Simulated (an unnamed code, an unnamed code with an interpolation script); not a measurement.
# Al2ZnSe4 (I-4): what limits a Wannier interpolation of GW

Aim: vary the Wannier model and the GW settings for Al2ZnSe4 (I-4) and see what the interpolated bands lose.

Main program and level: unnamed code; maximally localised Wannier functions, LDA, plane waves, PAW; PAW set soft_1.

## Step 1: Set-up

It takes space group I-4 (No. 82, tetragonal). Conventional cell: a = 5.503 Å, b = 5.503 Å, c = 10.900 Å, α = 90.00°, β = 90.00°, γ = 90.00°. Nearest to Al lie 4 Se at 2.38 Å. Nearest to Zn lie 4 Se at 2.44 Å. Nearest to Se lie 2 Al at 2.38 Å and 1 Zn at 2.44 Å. Farther neighbours and most contacts between anions are not listed.

The cell and positions come from the Crystallography Open Database and are kept as given unless a step says otherwise.

## Step 2: Wannier model on 8×8×8

Localised functions give a small Hamiltonian that interpolates between mesh points at no cost.

File input.yaml:

```yaml
crystal:
  lattice:
    - [-2.7515, 2.7515, 5.45]
    - [2.7515, -2.7515, 5.45]
    - [2.7515, 2.7515, -5.45]
  atoms:
    - { symbol: Al, position: [0.75, 0.25, 0.5] }
    - { symbol: Al, position: [0.5, 0.5, 0.0] }
    - { symbol: Zn, position: [0.0, 0.0, 0.0] }
    - { symbol: Se, position: [0.38, 0.39, 0.51] }
    - { symbol: Se, position: [0.61, 0.12, 0.99] }
    - { symbol: Se, position: [0.88, 0.87, 0.49] }
    - { symbol: Se, position: [0.13, 0.62, 0.01] }
kpoints:
  mp_grid: { grid: [4, 4, 4] }
hamiltonian:
  xc: lda
  pseudopotentials: { kind: paw, paw: { folder: soft_1 }, xc_functional: pbe }
scf:
  occupations: { method: fixed }
  n_extra_bands: 87
output:
  wannier:
    kmesh: [8, 8, 8]
    projections:
      - { species: Al, l: s, shell: 3 }
      - { species: Al, l: p, shell: 3 }
      - { species: Se, l: p, shell: 4 }
    minimise: true
    write_hr: true
    seedname: w
    conv_tol: 1.0e-06
    max_iter: 20000
    stability_check: false
    disentanglement:
      window: [-0.31, 15.39]
      frozen_window: [-0.31, 10.16]
      conv_tol: 1.0e-08
```

Started as:

```bash
dft run input.yaml --threads 2 --pin off --max-ram 92160MiB --backend cuda --events-out ev --progress --plain --runs-dir out --devices 1 --max-vram 13GiB
```

Numbers of over 12 decimals in the logs are rounded to 6 here.

The program printed:

```text
scf.n_extra_bands = 87 over 41 filled bands (N_el = 82.0): the run solves 128 bands
GPUs: using 1 of 1 available (devices: 1).
Engine: dft, x86_64-unknown-linux-gnu
Pseudopotentials: kind: paw
Pseudopotential: Al, paw, valence charge 3, recommended cutoff 420 eV (normal), soft_1/Al.paw
Pseudopotential: Zn, paw, valence charge 12, recommended cutoff 420 eV (normal), soft_1/Zn.paw
Pseudopotential: Se, paw, valence charge 16, recommended cutoff 420 eV (normal), soft_1/Se.paw
Functional definition: SPW92
  exchange = slater_x
  correlation = pw_c
device memory: the entry about to start is reckoned to put 3.5 GiB on a device that reports 49.7 GiB free (of which the cap on the GPU budget leaves the run 13.0 GiB)
GPU FFT provider: cuFFT
GPU libraries: cuBLAS 13.8.2, cuFFT 12.4.0, cuSOLVER 12.3.4
Crystal: 7 atoms, lattice volume = 165.042 Å³
Basis set: ecut = 420 eV, 3219 PW (Γ)
Bands: 128, of which v1, the nominal top of the filled ones, is band 41 counted from 1 (40 counted from 0)
Symmetry: 4 space group operations
Space group: I-4 (ITA 82), of the structure as read, at distance tolerance 5.5e-5 Å
k-points: 14 of 64 (time reversal used)
Non-local potential: Al, projectors of the file, l = 0: 2, l = 1: 2, l = 2: 1
Non-local potential: Zn, projectors of the file, l = 0: 2, l = 1: 2, l = 2: 3, l = 3: 1
Non-local potential: Se, projectors of the file, l = 0: 2, l = 1: 2, l = 2: 3, l = 3: 1
PAW form: soft (Blöchl's): semilocal exchange-correlation on the pseudo side does not see the compensation charge
PAW frozen core: Al, regenerated for the run's functional, and the local potential with it (the file was generated under x = pbe(κ = 0.804, μ = 0.219515), c = pbe(β = 0.066725))
PAW frozen core: Zn, regenerated for the run's functional, and the local potential with it (the file was generated under x = pbe(κ = 0.804, μ = 0.219515), c = pbe(β = 0.066725))
PAW frozen core: Se, regenerated for the run's functional, and the local potential with it (the file was generated under x = pbe(κ = 0.804, μ = 0.219515), c = pbe(β = 0.066725))
PAW one-centre angular grid: Al, 110 points (default); XC on 64 Gauss nodes
PAW one-centre angular grid: Zn, 590 points (default); XC on 64 Gauss nodes
PAW one-centre angular grid: Se, 590 points (default); XC on 64 Gauss nodes
Initial density: superposition of atomic densities (chi_scale 0.1, normalization cell, long waves kept (reshape's long-wave potential 0.04 eV rms))
Initial wavefunctions: pseudopotential atomic-orbital guess
GPU buffer pool allocated for 91125 grid points (all kernels)
GPU transforms: local potential and band sums: pruned to the plane-wave sphere, on 45×45×45
Functional: x = slater, c = lda
[...]
E_local      = -13822.659036  (includes V_loc(G=0)·N_el)
  E_nonlocal   = -558.853751
  E_hartree    = 6890.153158
  E_xc         = -492.886810
  E_vxc        = -474.587284  (∫ρ·V_xc dr)
  E_paw        = -10899.068880  (= ΣΔE_a)
  E_vpaw       = -1207.745366  (= ΣTr[D̂ρ^β])
  E_aug_tail   = -0.001721  (compensation charges beyond the density's cutoff)
  E_ewald      = -7580.047207
  E_core_change = 10.538016  (= ΣΔE_core)
  E_smearing   = -0.000000  (= −TS)
  E_closure    = -0.000000  (closes the sum)
  Σ components = -25810.674157   (vs F -25810.674157, Δ=0.00e0)
--- Band table (eV; the first three rows and the last of 14) ---
  k-point 0: bands = [... 37 lower, 3.7434, 5.3275, 5.3703, 5.3703, 7.5571, 8.0642, 9.2060, 10.5166, ... 83 higher]
  k-point 1: bands = [... 37 lower, 4.0546, 4.3265, 4.7418, 5.3462, 8.6760, 9.2543, 9.7175, 10.4813, ... 83 higher]
  k-point 2: bands = [... 37 lower, 4.4424, 4.9364, 5.0476, 5.3251, 8.0335, 8.9325, 9.5517, 10.6623, ... 83 higher]
  k-point 13: bands = [... 37 lower, 4.0266, 4.0266, 4.7902, 4.7902, 8.0776, 8.0776, 8.4076, 8.8524, ... 83 higher]
Wannier search: line search 1 of at most 20000: gauge-dependent spread (as the search counts it) 104.8970668 Å², largest recent change 5.3e0 Å² against conv_tol 1.0e-6 Å², 0 stops escaped
Wannier search: line search 100 of at most 20000: gauge-dependent spread (as the search counts it) 48.4851601 Å², largest recent change 4.8e-1 Å² against conv_tol 1.0e-6 Å², 0 stops escaped
Wannier search: line search 200 of at most 20000: gauge-dependent spread (as the search counts it) 43.9321030 Å², largest recent change 6.0e-3 Å² against conv_tol 1.0e-6 Å², 0 stops escaped
Wannier search: line search 300 of at most 20000: gauge-dependent spread (as the search counts it) 43.6888505 Å², largest recent change 1.4e-3 Å² against conv_tol 1.0e-6 Å², 0 stops escaped
Wannier search: line search 400 of at most 20000: gauge-dependent spread (as the search counts it) 43.4699580 Å², largest recent change 6.2e-3 Å² against conv_tol 1.0e-6 Å², 0 stops escaped
Wannier search: line search 500 of at most 20000: gauge-dependent spread (as the search counts it) 43.2873332 Å², largest recent change 1.9e-3 Å² against conv_tol 1.0e-6 Å², 0 stops escaped
Wannier search: line search 600 of at most 20000: gauge-dependent spread (as the search counts it) 38.0262585 Å², largest recent change 6.0e-2 Å² against conv_tol 1.0e-6 Å², 0 stops escaped
Wannier search: line search 700 of at most 20000: gauge-dependent spread (as the search counts it) 36.9346768 Å², largest recent change 6.0e-3 Å² against conv_tol 1.0e-6 Å², 0 stops escaped
[...]
Wannier search: line search 9600 of at most 20000: gauge-dependent spread (as the search counts it) 8.9616947 Å², largest recent change 1.7e-6 Å² against conv_tol 1.0e-6 Å², 0 stops escaped
Wannier search: line search 9700 of at most 20000: gauge-dependent spread (as the search counts it) 8.9615408 Å², largest recent change 1.8e-6 Å² against conv_tol 1.0e-6 Å², 0 stops escaped
Wannier search: line search 9800 of at most 20000: gauge-dependent spread (as the search counts it) 8.9613829 Å², largest recent change 1.8e-6 Å² against conv_tol 1.0e-6 Å², 0 stops escaped
Wannier search: line search 9900 of at most 20000: gauge-dependent spread (as the search counts it) 8.9612808 Å², largest recent change 1.5e-6 Å² against conv_tol 1.0e-6 Å², 0 stops escaped
[key lines of the parts left out:]
SCF converged after 9 iterations
Free energy (F): -25810.674157 eV
Fermi energy:    5.370327 eV
```

It took 3.2 min on 1 × NVIDIA H100 80GB HBM3 (shared by 6 runs) with 2 threads of AMD EPYC 7R13 (Zen 3), shared host; peak memory 2.4 GiB.

Reading the cycles: dr2 is the Hartree energy of the density residual (eV), the measure of convergence; HF is the Harris–Foulkes estimate of the energy, which meets the free energy F at convergence.

This step gave:

* gauge-invariant spread: 70.41 Å²
* diagonal spread: 0.2228 Å²
* off-diagonal spread: 8.738 Å²
* total spread: 79.37 Å²
* least projectability: 5.41e-5
* localisation steps: 9945
* disentanglement steps: 1836
* r.m.s. interpolation error: 0.002812 eV
* r.m.s. error near the gap: 0.003619 eV

Near the gap the model misses directly solved bands by 3.6 meV r.m.s. and by 82 meV at most in the window tested. This tests the starting bands, not the corrections carried with them.

## Step 3: Wannier model on 4×4×4

input.yaml: that of step 2 with these lines changed.

```diff
@@ -23,3 +23,3 @@
   wannier:
-    kmesh: [8, 8, 8]
+    kmesh: [4, 4, 4]
     projections:
```

The program printed:

```text
scf.n_extra_bands = 87 over 41 filled bands (N_el = 82.0): the run solves 128 bands
GPUs: using 1 of 1 available (devices: 1).
Engine: dft, x86_64-unknown-linux-gnu
Pseudopotentials: kind: paw
Pseudopotential: Al, paw, valence charge 3, recommended cutoff 420 eV (normal), soft_1/Al.paw
Pseudopotential: Zn, paw, valence charge 12, recommended cutoff 420 eV (normal), soft_1/Zn.paw
Pseudopotential: Se, paw, valence charge 16, recommended cutoff 420 eV (normal), soft_1/Se.paw
Functional definition: SPW92
  exchange = slater_x
  correlation = pw_c
device memory: the entry about to start is reckoned to put 3.5 GiB on a device that reports 38.7 GiB free (of which the cap on the GPU budget leaves the run 13.0 GiB)
GPU FFT provider: cuFFT
GPU libraries: cuBLAS 13.8.2, cuFFT 12.4.0, cuSOLVER 12.3.4
Crystal: 7 atoms, lattice volume = 165.042 Å³
Basis set: ecut = 420 eV, 3219 PW (Γ)
Bands: 128, of which v1, the nominal top of the filled ones, is band 41 counted from 1 (40 counted from 0)
Symmetry: 4 space group operations
Space group: I-4 (ITA 82), of the structure as read, at distance tolerance 5.5e-5 Å
k-points: 14 of 64 (time reversal used)
Non-local potential: Al, projectors of the file, l = 0: 2, l = 1: 2, l = 2: 1
Non-local potential: Zn, projectors of the file, l = 0: 2, l = 1: 2, l = 2: 3, l = 3: 1
Non-local potential: Se, projectors of the file, l = 0: 2, l = 1: 2, l = 2: 3, l = 3: 1
PAW form: soft (Blöchl's): semilocal exchange-correlation on the pseudo side does not see the compensation charge
[...]
NSCF: frozen V_eff on 14 k-points
[...]
device memory: the entry about to start is reckoned to put 2.8 GiB on a device that reports 38.7 GiB free (of which the cap on the GPU budget leaves the run 13.0 GiB)
NSCF: frozen V_eff on 16 k-points
the Wannier pass solved 16 of the 64 points of its mesh, and has the states at the others by symmetry: states obtained by the crystal's operations at points that were solved too leave a residual of 4.18e-13 eV (read by the count's bands and the next), within 1.11e-5 eV
SCF converged after 9 iterations
Free energy (F): -25810.674157 eV
Harris-Foulkes:  -25810.674157 eV  (|F-HF|=7.31e-9)
Internal energy: -25810.674157 eV  (E = F + TS)
E sigma→0 (E₀):  -25810.674157 eV
Fermi energy:    5.370327 eV
--- Per-component energies (eV) ---
  E_band       = -1641.384625
  E_kinetic    = 642.152074
  E_local      = -13822.659036  (includes V_loc(G=0)·N_el)
  E_nonlocal   = -558.853751
  E_hartree    = 6890.153158
  E_xc         = -492.886810
  E_vxc        = -474.587284  (∫ρ·V_xc dr)
  E_paw        = -10899.068880  (= ΣΔE_a)
  E_vpaw       = -1207.745366  (= ΣTr[D̂ρ^β])
  E_aug_tail   = -0.001721  (compensation charges beyond the density's cutoff)
  E_ewald      = -7580.047207
  E_core_change = 10.538016  (= ΣΔE_core)
  E_smearing   = -0.000000  (= −TS)
  E_closure    = -0.000000  (closes the sum)
  Σ components = -25810.674157   (vs F -25810.674157, Δ=0.00e0)
--- Band table (eV; the first three rows and the last of 14) ---
  k-point 0: bands = [... 37 lower, 3.7434, 5.3275, 5.3703, 5.3703, 7.5571, 8.0642, 9.2060, 10.5166, ... 83 higher]
  k-point 1: bands = [... 37 lower, 4.0546, 4.3265, 4.7418, 5.3462, 8.6760, 9.2543, 9.7175, 10.4813, ... 83 higher]
  k-point 2: bands = [... 37 lower, 4.4424, 4.9364, 5.0476, 5.3251, 8.0335, 8.9325, 9.5517, 10.6623, ... 83 higher]
  k-point 13: bands = [... 37 lower, 4.0266, 4.0266, 4.7902, 4.7902, 8.0776, 8.0776, 8.4076, 8.8524, ... 83 higher]
```

Wall time 12 s (1 × NVIDIA H100 80GB HBM3 (shared by 6 runs) with 2 threads); peak memory 1.1 GiB.

The run ended with an error after its SCF cycle had converged; no result of it is taken.

## Step 4: A faulty Wannier input

input.yaml: that of step 3 with these lines changed.

```diff
@@ -35,4 +35,4 @@
     disentanglement:
-      window: [-0.31, 15.39]
-      frozen_window: [-0.31, 10.16]
+      window: [-0.31, 7.56]
+      frozen_window: [-0.31, 7.36]
       conv_tol: 1.0e-08
```

The program printed:

```text
scf.n_extra_bands = 87 over 41 filled bands (N_el = 82.0): the run solves 128 bands
GPUs: using 1 of 1 available (devices: 1).
Engine: dft, x86_64-unknown-linux-gnu
Pseudopotentials: kind: paw
Pseudopotential: Al, paw, valence charge 3, recommended cutoff 420 eV (normal), soft_1/Al.paw
Pseudopotential: Zn, paw, valence charge 12, recommended cutoff 420 eV (normal), soft_1/Zn.paw
Pseudopotential: Se, paw, valence charge 16, recommended cutoff 420 eV (normal), soft_1/Se.paw
Functional definition: SPW92
  exchange = slater_x
  correlation = pw_c
device memory: the entry about to start is reckoned to put 3.5 GiB on a device that reports 38.6 GiB free (of which the cap on the GPU budget leaves the run 13.0 GiB)
GPU FFT provider: cuFFT
GPU libraries: cuBLAS 13.8.2, cuFFT 12.4.0, cuSOLVER 12.3.4
Crystal: 7 atoms, lattice volume = 165.042 Å³
Basis set: ecut = 420 eV, 3219 PW (Γ)
Bands: 128, of which v1, the nominal top of the filled ones, is band 41 counted from 1 (40 counted from 0)
Symmetry: 4 space group operations
Space group: I-4 (ITA 82), of the structure as read, at distance tolerance 5.5e-5 Å
k-points: 14 of 64 (time reversal used)
Non-local potential: Al, projectors of the file, l = 0: 2, l = 1: 2, l = 2: 1
Non-local potential: Zn, projectors of the file, l = 0: 2, l = 1: 2, l = 2: 3, l = 3: 1
Non-local potential: Se, projectors of the file, l = 0: 2, l = 1: 2, l = 2: 3, l = 3: 1
PAW form: soft (Blöchl's): semilocal exchange-correlation on the pseudo side does not see the compensation charge
[...]
NSCF: frozen V_eff on 14 k-points
[...]
device memory: the entry about to start is reckoned to put 2.8 GiB on a device that reports 42.3 GiB free (of which the cap on the GPU budget leaves the run 13.0 GiB)
NSCF: frozen V_eff on 16 k-points
the Wannier pass solved 16 of the 64 points of its mesh, and has the states at the others by symmetry: states obtained by the crystal's operations at points that were solved too leave a residual of 4.18e-13 eV (read by the count's bands and the next), within 1.11e-5 eV
SCF converged after 9 iterations
Free energy (F): -25810.674157 eV
Harris-Foulkes:  -25810.674157 eV  (|F-HF|=7.31e-9)
Internal energy: -25810.674157 eV  (E = F + TS)
E sigma→0 (E₀):  -25810.674157 eV
Fermi energy:    5.370327 eV
--- Per-component energies (eV) ---
  E_band       = -1641.384625
  E_kinetic    = 642.152074
  E_local      = -13822.659036  (includes V_loc(G=0)·N_el)
  E_nonlocal   = -558.853751
  E_hartree    = 6890.153158
  E_xc         = -492.886810
  E_vxc        = -474.587284  (∫ρ·V_xc dr)
  E_paw        = -10899.068880  (= ΣΔE_a)
  E_vpaw       = -1207.745366  (= ΣTr[D̂ρ^β])
  E_aug_tail   = -0.001721  (compensation charges beyond the density's cutoff)
  E_ewald      = -7580.047207
  E_core_change = 10.538016  (= ΣΔE_core)
  E_smearing   = -0.000000  (= −TS)
  E_closure    = -0.000000  (closes the sum)
  Σ components = -25810.674157   (vs F -25810.674157, Δ=0.00e0)
--- Band table (eV; the first three rows and the last of 14) ---
  k-point 0: bands = [... 37 lower, 3.7434, 5.3275, 5.3703, 5.3703, 7.5571, 8.0642, 9.2060, 10.5166, ... 83 higher]
  k-point 1: bands = [... 37 lower, 4.0546, 4.3265, 4.7418, 5.3462, 8.6760, 9.2543, 9.7175, 10.4813, ... 83 higher]
  k-point 2: bands = [... 37 lower, 4.4424, 4.9364, 5.0476, 5.3251, 8.0335, 8.9325, 9.5517, 10.6623, ... 83 higher]
  k-point 13: bands = [... 37 lower, 4.0266, 4.0266, 4.7902, 4.7902, 8.0776, 8.0776, 8.4076, 8.8524, ... 83 higher]
```

Run time: 8.3 s. Hardware: 1 × NVIDIA H100 80GB HBM3 (shared by 6 runs) with 2 threads; peak memory 1.1 GiB.

The self-consistent loop converged; the step after it was not made. The program's words: output.wannier: at mesh point 0 (counted from 0) output.wannier.disentanglement.window holds 13 states for 20 functions, beside 0 of inner shells that are left out. Raise the window's top, and output.wannier.disentanglement.top_band where it is typed. No Wannier file is written

The fault put into this input: an outer window with too few states.

## Step 5: G0W0: 4×4×4 mesh, 688 empty bands, screening to 150 eV, PAW set soft_1 files

Now the one-shot GW correction: screening in the RPA, then the self-energy of the levels asked for.

This step: G0W0 on LDA, plane waves, PAW; PAW set soft_1.

input.yaml, the sections that differ from step 4:

```yaml
scf:
  occupations: { method: fixed }
gw:
  n_empty_bands: 688
  ecut_chi: 150.0
  qp_bands: [v12, c6]
  screening: { model: contour_deformation }
# crystal, kpoints, hamiltonian: as in step 4
# output: removed
```

The program printed:

```text
GPUs: using 1 of 1 available (devices: 1).
[...]
GPU FFT provider: cuFFT
GPU libraries: cuBLAS 13.8.2, cuFFT 12.4.0, cuSOLVER 12.3.4
Crystal: 7 atoms, lattice volume = 165.042 Å³
Basis set: ecut = 420 eV, 3219 PW (Γ)
Bands: 50, of which v1, the nominal top of the filled ones, is band 41 counted from 1 (40 counted from 0)
Symmetry: 4 space group operations
[...]
k-points: 14 of 64 (time reversal used)
[...]
0    37      3.7434   -17.4498     2.1300   -14.5443  0.7559     2.9562     2.9679  root
[...]
13    44      8.4076    -7.5635    -3.8677   -12.0317  0.7971     9.0121     9.0081  root
    13    45      8.8524    -7.0739    -3.8949   -11.5150  0.7959     9.4023     9.3987  root
    13    46      9.3570    -7.6913    -4.0578   -12.3156  0.7901     9.9278     9.9235  root
    13    47      9.5148    -8.7478    -4.1909   -13.6324  0.7853    10.2151    10.2085  root
[key lines of the parts left out:]
SCF converged after 9 iterations
Free energy (F): -25810.674157 eV
Fermi energy:    5.370301 eV
```

It took 3.6 min on 1 × NVIDIA H100 80GB HBM3 (shared by 6 runs) with 2 threads; peak memory 2.3 GiB; 5.9 min of CPU time.

The G0W0 gap on the mesh is 3.607 eV.

(Part 1 of 2 ends here.)

[Paths, hosts, dates, memory and timing lines, banners, echoed tables and standing remarks are left out of the program output.]

[Logs are printed without paths, hosts, clocks, repeated set-up lines and the standing remarks that a program may print on its own settings, such as how far it seeks lower states.]

[Runs of the session that timed out or met a known fault of the program may be left out.]

[Hosts, paths, dates, database ids (printed as entryN), source tags and the programs' standing remarks are cut or masked in the printed files.]
